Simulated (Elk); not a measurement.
## KBr: convergence and level of theory in optics

Aim: to see which settings the spectrum of KBr depends on, and what each costs.

Calculated with Elk 11.2.3 (patched build); DFT, PBE, all-electron APW+lo, Dirac cores, scalar-relativistic bands, independent-particle optical response without local fields.

### Step 1. Starting point

Symmetry: Fm-3m, No. 225, cubic system. The conventional cell has a = 6.600 Å, b = 6.600 Å, c = 6.600 Å, α = 90.00°, β = 90.00°, γ = 90.00°. Nearest to Br lie 6 K at 3.30 Å. Nearest to K lie 6 Br at 3.30 Å. Farther neighbours and most contacts between anions are not listed.

### Step 2. Ground state

First the ground state: is it a metal or has it a gap?

This step: DFT, PBE, all-electron APW+lo, Dirac cores, scalar-relativistic bands, ground state (Elk 11.2.3 (patched build)).

The input, elk.in:

```
tasks
  0
  120

xctype
  20

nempty
  14

lorbcnd
  .true.

rgkmax
  7.0

swidth
  0.0018375

maxscl
  100

epsengy
  1e-05

sppath
  './'

avec
  0.000000000000 6.236096211265 6.236096211265
  6.236096211265 0.000000000000 6.236096211265
  6.236096211265 6.236096211265 0.000000000000

atoms
  2
  'Br.in'
  1
  0.500000000000 0.500000000000 0.500000000000   0.000 0.000 0.000
  'K.in'
  1
  0.000000000000 0.000000000000 0.000000000000   0.000 0.000 0.000

ngridk
  9 9 9
```

The run is started by

```bash
OMP_NUM_THREADS=4 elk
```

Numbers of over 12 decimals in the logs are rounded to 6 here.

What it wrote:

```text
┌─────────────────────────┐
│ Elk code version 11.2.3 │
└─────────────────────────┘

All units are atomic (Hartree, Bohr, etc.)

┌─────────────────────────────────────────────────┐
│ Ground-state run starting from atomic densities │
└─────────────────────────────────────────────────┘

Lattice vectors :
   0.000000000       6.236096211       6.236096211
   6.236096211       0.000000000       6.236096211
   6.236096211       6.236096211       0.000000000

Reciprocal lattice vectors :
 -0.5037755267      0.5037755267      0.5037755267
[...]
Charges :
 core                        :    28.00000000
 valence                     :    26.00000000
 interstitial                :    2.879819657
 muffin-tins (core leakage)
  species : 1 (Br)
   atom 1                    :    33.52988080     (  0.2298088956E-04)
  species : 2 (K)
   atom 1                    :    17.59029954     ( -0.1018762514E-06)
 total in muffin-tins        :    51.12018034
 total calculated charge     :    53.99998550
 total charge                :    54.00000000
 error                       :   0.1449744805E-04

┌──────────────────────────────┐
│ Self-consistent loop stopped │
└──────────────────────────────┘

Wrote STATE.OUT
[key lines of the parts left out:]
total energy                :     -3208.9004123061
```

Elapsed: 8 s, on 4 threads of Arm Neoverse V2, shared host; peak memory 0.1 GiB.

Read-outs, printed or worked out from the files:

```
total energy           : -3209 Ha
Fermi energy           : 0.4519 eV
DOS at the Fermi level : 2.00e-9 states/eV/cell
gap on the k-mesh      : 4.452 eV
direct gap on the mesh : 4.452 eV
```

There is a gap, 4.45 eV on this mesh (points off the mesh can give less), so no carriers' term is needed.

### Step 3. Independent particles

With the density converged, the vertical transitions are summed over the zone.

This step: DFT, PBE, all-electron APW+lo, Dirac cores, scalar-relativistic bands, independent-particle optical response without local fields (Elk 11.2.3 (patched build)).

Edit elk.in of step 2 so:

```diff
@@ -1,4 +1,6 @@
 tasks
-  0
-  120
+  121
+
+optcomp
+  1 1
 
@@ -17,9 +19,7 @@
 swidth
-  0.0018375
+  0.0036749
 
-maxscl
-  100
-
-epsengy
-  1e-05
+wplot
+  400 100 0
+  0.0 0.80849
```

The run is started by

```bash
OMP_NUM_THREADS=4 elk
```

What it wrote:

```text
┌─────────────────────────────────┐
│ Elk code version 11.2.3 started │
└─────────────────────────────────┘

Info(readinput): the functional depends on the density's gradient
 muffin-tin radial points multiplied by    2.00000
 (not where nrmtscf is given)

┌────────────────────┐
│ Current task : 121 │
└────────────────────┘

Info(findsymcrys): atomic basis shift (lattice) :
  0.5000000000      0.5000000000      0.5000000000
See GEOMETRY.OUT for new atomic positions

Info(dielectric):
 dielectric tensor written to EPSILON_ij.OUT
 optical conductivity written to SIGMA_ij.OUT
 for components
  i = 1, j = 1

┌──────────────────┐
│ Elk code stopped │
└──────────────────┘
```

The job ended after 1.1 s (4 threads; peak memory 0.04 GiB; 4.4 s of CPU time).

This step gave:

```
electronic dielectric constant ε∞, mean over x, y and z (by symmetry where fewer were run) : 2.774
main peak of Im epsilon, first axis                                                        : 6.890 eV
```

Values under the direct gap are tails of Lorentzian lines. The Im ε, E ∥ x by photon energy; read off at these points:

| photon energy (eV) | Im ε, E ∥ x |
| --- | --- |
| 0.00 | 0 |
| 0.50 | 0.00255 |
| 1.00 | 0.00526 |
| 1.50 | 0.00832 |
| 2.00 | 0.0120 |
| 2.50 | 0.0168 |
| 3.00 | 0.0235 |
| 3.50 | 0.0343 |
| 4.00 | 0.0576 |
| 4.50 | 0.205 |
| 5.00 | 0.535 |
| 5.50 | 1.25 |
| 6.00 | 0.953 |
| 6.44 | 2.99 |
| 6.50 | 2.89 |
| 6.88 | 5.15 |
| 7.00 | 4.30 |
| 7.50 | 3.74 |
| 8.00 | 2.53 |
| 8.50 | 2.06 |
| 9.00 | 3.75 |
| 9.13 | 4.36 |
| 9.41 | 4.57 |
| 9.50 | 4.16 |
| 10.00 | 3.71 |
| 10.50 | 2.47 |
| 11.00 | 1.40 |
| 11.50 | 0.713 |
| 12.00 | 0.814 |
| 12.50 | 0.861 |
| 13.00 | 0.602 |
| 13.50 | 0.434 |
| 14.00 | 0.286 |
| 14.50 | 1.12 |
| 15.00 | 2.10 |
| 15.50 | 1.33 |
| 16.00 | 0.796 |
| 16.50 | 0.452 |
| 17.00 | 0.343 |
| 17.50 | 0.620 |
| 18.00 | 0.749 |
| 18.50 | 1.01 |
| 19.00 | 0.889 |
| 19.50 | 0.742 |
| 20.00 | 1.03 |
| 20.50 | 1.49 |
| 21.00 | 1.79 |
| 21.50 | 0.993 |

### Step 4. RPA with local fields

The induced potential is part of this response.

This step: DFT, PBE, all-electron APW+lo, Dirac cores, scalar-relativistic bands, RPA, optical limit (Elk 11.2.3 (patched build)).

Edit elk.in of step 3 so:

```diff
@@ -1,3 +1,9 @@
 tasks
-  121
+  320
+
+fxctype
+  1
+
+gmaxrf
+  2.2
```

The run is started by

```bash
OMP_NUM_THREADS=4 elk
```

What it wrote:

```text
┌─────────────────────────────────┐
│ Elk code version 11.2.3 started │
└─────────────────────────────────┘

Info(readinput): the functional depends on the density's gradient
 muffin-tin radial points multiplied by    2.00000
 (not where nrmtscf is given)

┌────────────────────┐
│ Current task : 320 │
└────────────────────┘

Info(findsymcrys): atomic basis shift (lattice) :
  0.5000000000      0.5000000000      0.5000000000
See GEOMETRY.OUT for new atomic positions

Info(tddftlr):
 Dielectric tensor written to EPSILON_TDDFT_ij.OUT
 Inverse written to EPSINV_TDDFT_ij.OUT
 Macroscopic part written to EPSM_TDDFT_ij.OUT
 for components
  i = 1, j = 1

 Faraday angle parameters Δδ and Δβ written to FARADAY.OUT
 MOKE Kerr angle written to KERR_TDDFT.OUT
 Magnetic linear dichroism (MLD) spectrum written to MLD.OUT

 Note that the q-vector is zero and therefore the head of the
 tensor is a 3 × 3 matrix and the wings are 3 × ngrf matrices

┌──────────────────┐
│ Elk code stopped │
└──────────────────┘
```

Elapsed: 5.8 min, on 4 threads; peak memory 0.25 GiB.

Read-outs, printed or worked out from the files:

* electronic dielectric constant ε∞, mean over x, y and z (by symmetry where fewer were run): 2.321
* main peak of Im epsilon, first axis: 6.936 eV
* centre of weight of the strongest loss peak in the window: 12.53 eV

The runs together. The Im ε by photon energy; read off at these points:

| photon energy (eV) | base run | RPA with local fields |
| --- | --- | --- |
| 0.00 | 0 | - |
| 0.50 | 0.00255 | 0.00177 |
| 1.00 | 0.00526 | 0.00365 |
| 1.50 | 0.00832 | 0.00578 |
| 2.00 | 0.0120 | 0.00835 |
| 2.50 | 0.0168 | 0.0117 |
| 3.00 | 0.0235 | 0.0165 |
| 3.50 | 0.0343 | 0.0244 |
| 4.00 | 0.0576 | 0.0423 |
| 4.50 | 0.205 | 0.167 |
| 5.00 | 0.535 | 0.450 |
| 5.50 | 1.25 | 0.958 |
| 6.00 | 0.953 | 0.639 |
| 6.44 | 2.99 | 1.81 |
| 6.50 | 2.89 | 1.80 |
| 6.88 | 5.15 | 2.85 |
| 6.93 | 4.98 | 3.12 |
| 7.00 | 4.30 | 2.86 |
| 7.50 | 3.74 | 2.71 |
| 8.00 | 2.53 | 1.75 |
| 8.50 | 2.06 | 1.25 |
| 9.00 | 3.75 | 1.36 |
| 9.13 | 4.36 | 1.74 |
| 9.41 | 4.57 | 1.91 |
| 9.50 | 4.16 | 2.33 |
| 10.00 | 3.71 | 2.30 |
| 10.12 | 3.14 | 2.85 |
| 10.50 | 2.47 | 2.16 |
| 11.00 | 1.40 | 2.20 |
| 11.50 | 0.713 | 1.46 |
| 12.00 | 0.814 | 0.875 |
| 12.50 | 0.861 | 0.755 |
| 13.00 | 0.602 | 0.583 |
| 13.50 | 0.434 | 0.376 |
| 14.00 | 0.286 | 0.154 |
| 14.50 | 1.12 | 0.252 |
| 15.00 | 2.10 | 0.354 |
| 15.50 | 1.33 | 0.617 |
| 16.00 | 0.796 | 0.853 |
| 16.50 | 0.452 | 1.30 |
| 17.00 | 0.343 | 0.689 |
| 17.50 | 0.620 | 0.661 |
| 18.00 | 0.749 | 0.575 |
| 18.50 | 1.01 | 0.686 |
| 19.00 | 0.889 | 0.667 |
| 19.50 | 0.742 | 0.811 |
| 20.00 | 1.03 | 0.656 |
| 20.50 | 1.49 | 0.606 |
| 21.00 | 1.79 | 0.532 |
| 21.50 | 0.993 | 0.592 |

ε∞ goes from 2.77 to 2.32 and the main peak goes from 6.89 to 6.94 eV, at 39 times the base run's time with the bands' step included (this step alone took 5.8 min, against 1.1 s).

### Step 5. ALDA kernel

The adiabatic LDA kernel adds short-range exchange and correlation to the response; in crystals it binds no excitons.

This step: DFT, PBE, all-electron APW+lo, Dirac cores, scalar-relativistic bands, linear-response TDDFT with the ALDA kernel, optical limit (Elk 11.2.3 (patched build)).

Edit elk.in of step 4 so:

```diff
@@ -4,3 +4,3 @@
 fxctype
-  1
+  3
```

The run is started by

```bash
OMP_NUM_THREADS=4 elk
```

What it wrote:

```text
┌─────────────────────────────────┐
│ Elk code version 11.2.3 started │
└─────────────────────────────────┘

Info(readinput): the functional depends on the density's gradient
 muffin-tin radial points multiplied by    2.00000
 (not where nrmtscf is given)

┌────────────────────┐
│ Current task : 320 │
└────────────────────┘

Info(findsymcrys): atomic basis shift (lattice) :
  0.5000000000      0.5000000000      0.5000000000
See GEOMETRY.OUT for new atomic positions

Info(tddftlr):
 Dielectric tensor written to EPSILON_TDDFT_ij.OUT
 Inverse written to EPSINV_TDDFT_ij.OUT
 Macroscopic part written to EPSM_TDDFT_ij.OUT
 for components
  i = 1, j = 1

 Faraday angle parameters Δδ and Δβ written to FARADAY.OUT
 MOKE Kerr angle written to KERR_TDDFT.OUT
 Magnetic linear dichroism (MLD) spectrum written to MLD.OUT

 Note that the q-vector is zero and therefore the head of the
 tensor is a 3 × 3 matrix and the wings are 3 × ngrf matrices

┌──────────────────┐
│ Elk code stopped │
└──────────────────┘
```

The job ended after 5.8 min (4 threads; peak memory 0.24 GiB).

Numbers from this step:

| Item | Value |
| --- | --- |
| electronic dielectric constant ε∞, mean over x, y and z (by symmetry where fewer were run) | 2.478 |
| main peak of Im epsilon, first axis | 6.890 eV |
| centre of weight of the strongest loss peak in the window | 12.03 eV |

The Im ε has structure finer than the step of the table below, so its rows give means over 1 eV, whole bins alone (the curve runs from 0.0550 to 21.9 eV). Peaks (eV: height): RPA with local fields 5.6: 1.10, 6.5: 1.85, 6.9: 3.12, 9.5: 2.39, 10.1: 2.85, 10.6: 2.62, 16.6: 1.39; ALDA kernel 5.6: 1.49, 6.4: 2.55, 6.9: 4.29, 9.5: 3.19, 10.1: 3.28, 16.2: 1.39.

The runs together. Table of Im ε by photon energy; means over each step:

| photon energy (eV) | RPA with local fields | ALDA kernel |
| --- | --- | --- |
| 1 | 0.00369 | 0.00447 |
| 2 | 0.00848 | 0.0103 |
| 3 | 0.0170 | 0.0210 |
| 4 | 0.0603 | 0.0768 |
| 5 | 0.476 | 0.642 |
| 6 | 1.05 | 1.50 |
| 7 | 2.40 | 2.97 |
| 8 | 1.90 | 1.74 |
| 9 | 1.48 | 1.83 |
| 10 | 2.26 | 2.72 |
| 11 | 1.98 | 1.71 |
| 12 | 0.879 | 0.676 |
| 13 | 0.639 | 0.605 |
| 14 | 0.230 | 0.241 |
| 15 | 0.411 | 0.616 |
| 16 | 0.881 | 1.22 |
| 17 | 0.928 | 0.675 |
| 18 | 0.626 | 0.585 |
| 19 | 0.698 | 0.781 |
| 20 | 0.674 | 0.653 |
| 21 | 0.528 | 0.599 |

Against “RPA with local fields”: ε∞ goes from 2.32 to 2.48, the main peak goes from 6.94 to 6.89 eV and the centre of weight of the strongest loss peak goes from 12.5 to 12.0 eV, at about the same cost with the bands' step included (this step alone took 5.8 min, against 5.8 min).

### Step 6. Runs side by side

Times include the step that made the bands; memory is that of the last step alone.

Times are for 4 threads of Arm Neoverse V2, shared host. The series side by side:

| no. | run | electronic dielectric constant ε∞, mean over x, y and z (by symmetry where fewer were run) | main peak of Im epsilon, first axis (eV) | time | memory (GiB) |
| --- | --- | --- | --- | --- | --- |
| 1 | independent particles | 2.774 | 6.890 | 9.1 s | 0.04 |
| 2 | RPA with local fields | 2.321 | 6.936 | 6 min | 0.25 |
| 3 | ALDA kernel | 2.478 | 6.890 | 6 min | 0.24 |

### Step 7. Summary of results

| Quantity | Value |
| --- | --- |
| electronic dielectric constant ε∞, mean over x, y and z (by symmetry where fewer were run) (independent particles) | 2.77 |
| main peak of Im epsilon, first axis | 6.89 eV |

**Reading.** ε∞ moves most in “RPA with local fields” (-16 %) and “ALDA kernel, local fields included” (-11 %). On the mesh the gap is 4.45 eV and the least direct gap 4.45 eV. Across the runs of step 6 the electronic dielectric constant ε∞, mean over x, y and z (by symmetry where fewer were run) runs from 2.32 (RPA with local fields) to 2.77 (independent particles), while the wall time spans a factor of 39. In the base spectrum excitons and phonon-assisted transitions are missing, and so are local fields; PBE gaps are as a rule too small, which pulls the onset down and ε∞ up. The sum runs over mesh points, so small or evenly spaced maxima can still be ripples of the mesh.

[Machine, clock and banner lines and Python warnings are left out of the logs.]

[Logs are printed without paths, hosts, clocks, repeated set-up lines and the standing remarks that a program may print on its own settings, such as how far it seeks lower states.]

[Hosts, paths, dates, database ids (printed as entryN), source tags and the programs' standing remarks are cut or masked in the printed files.]
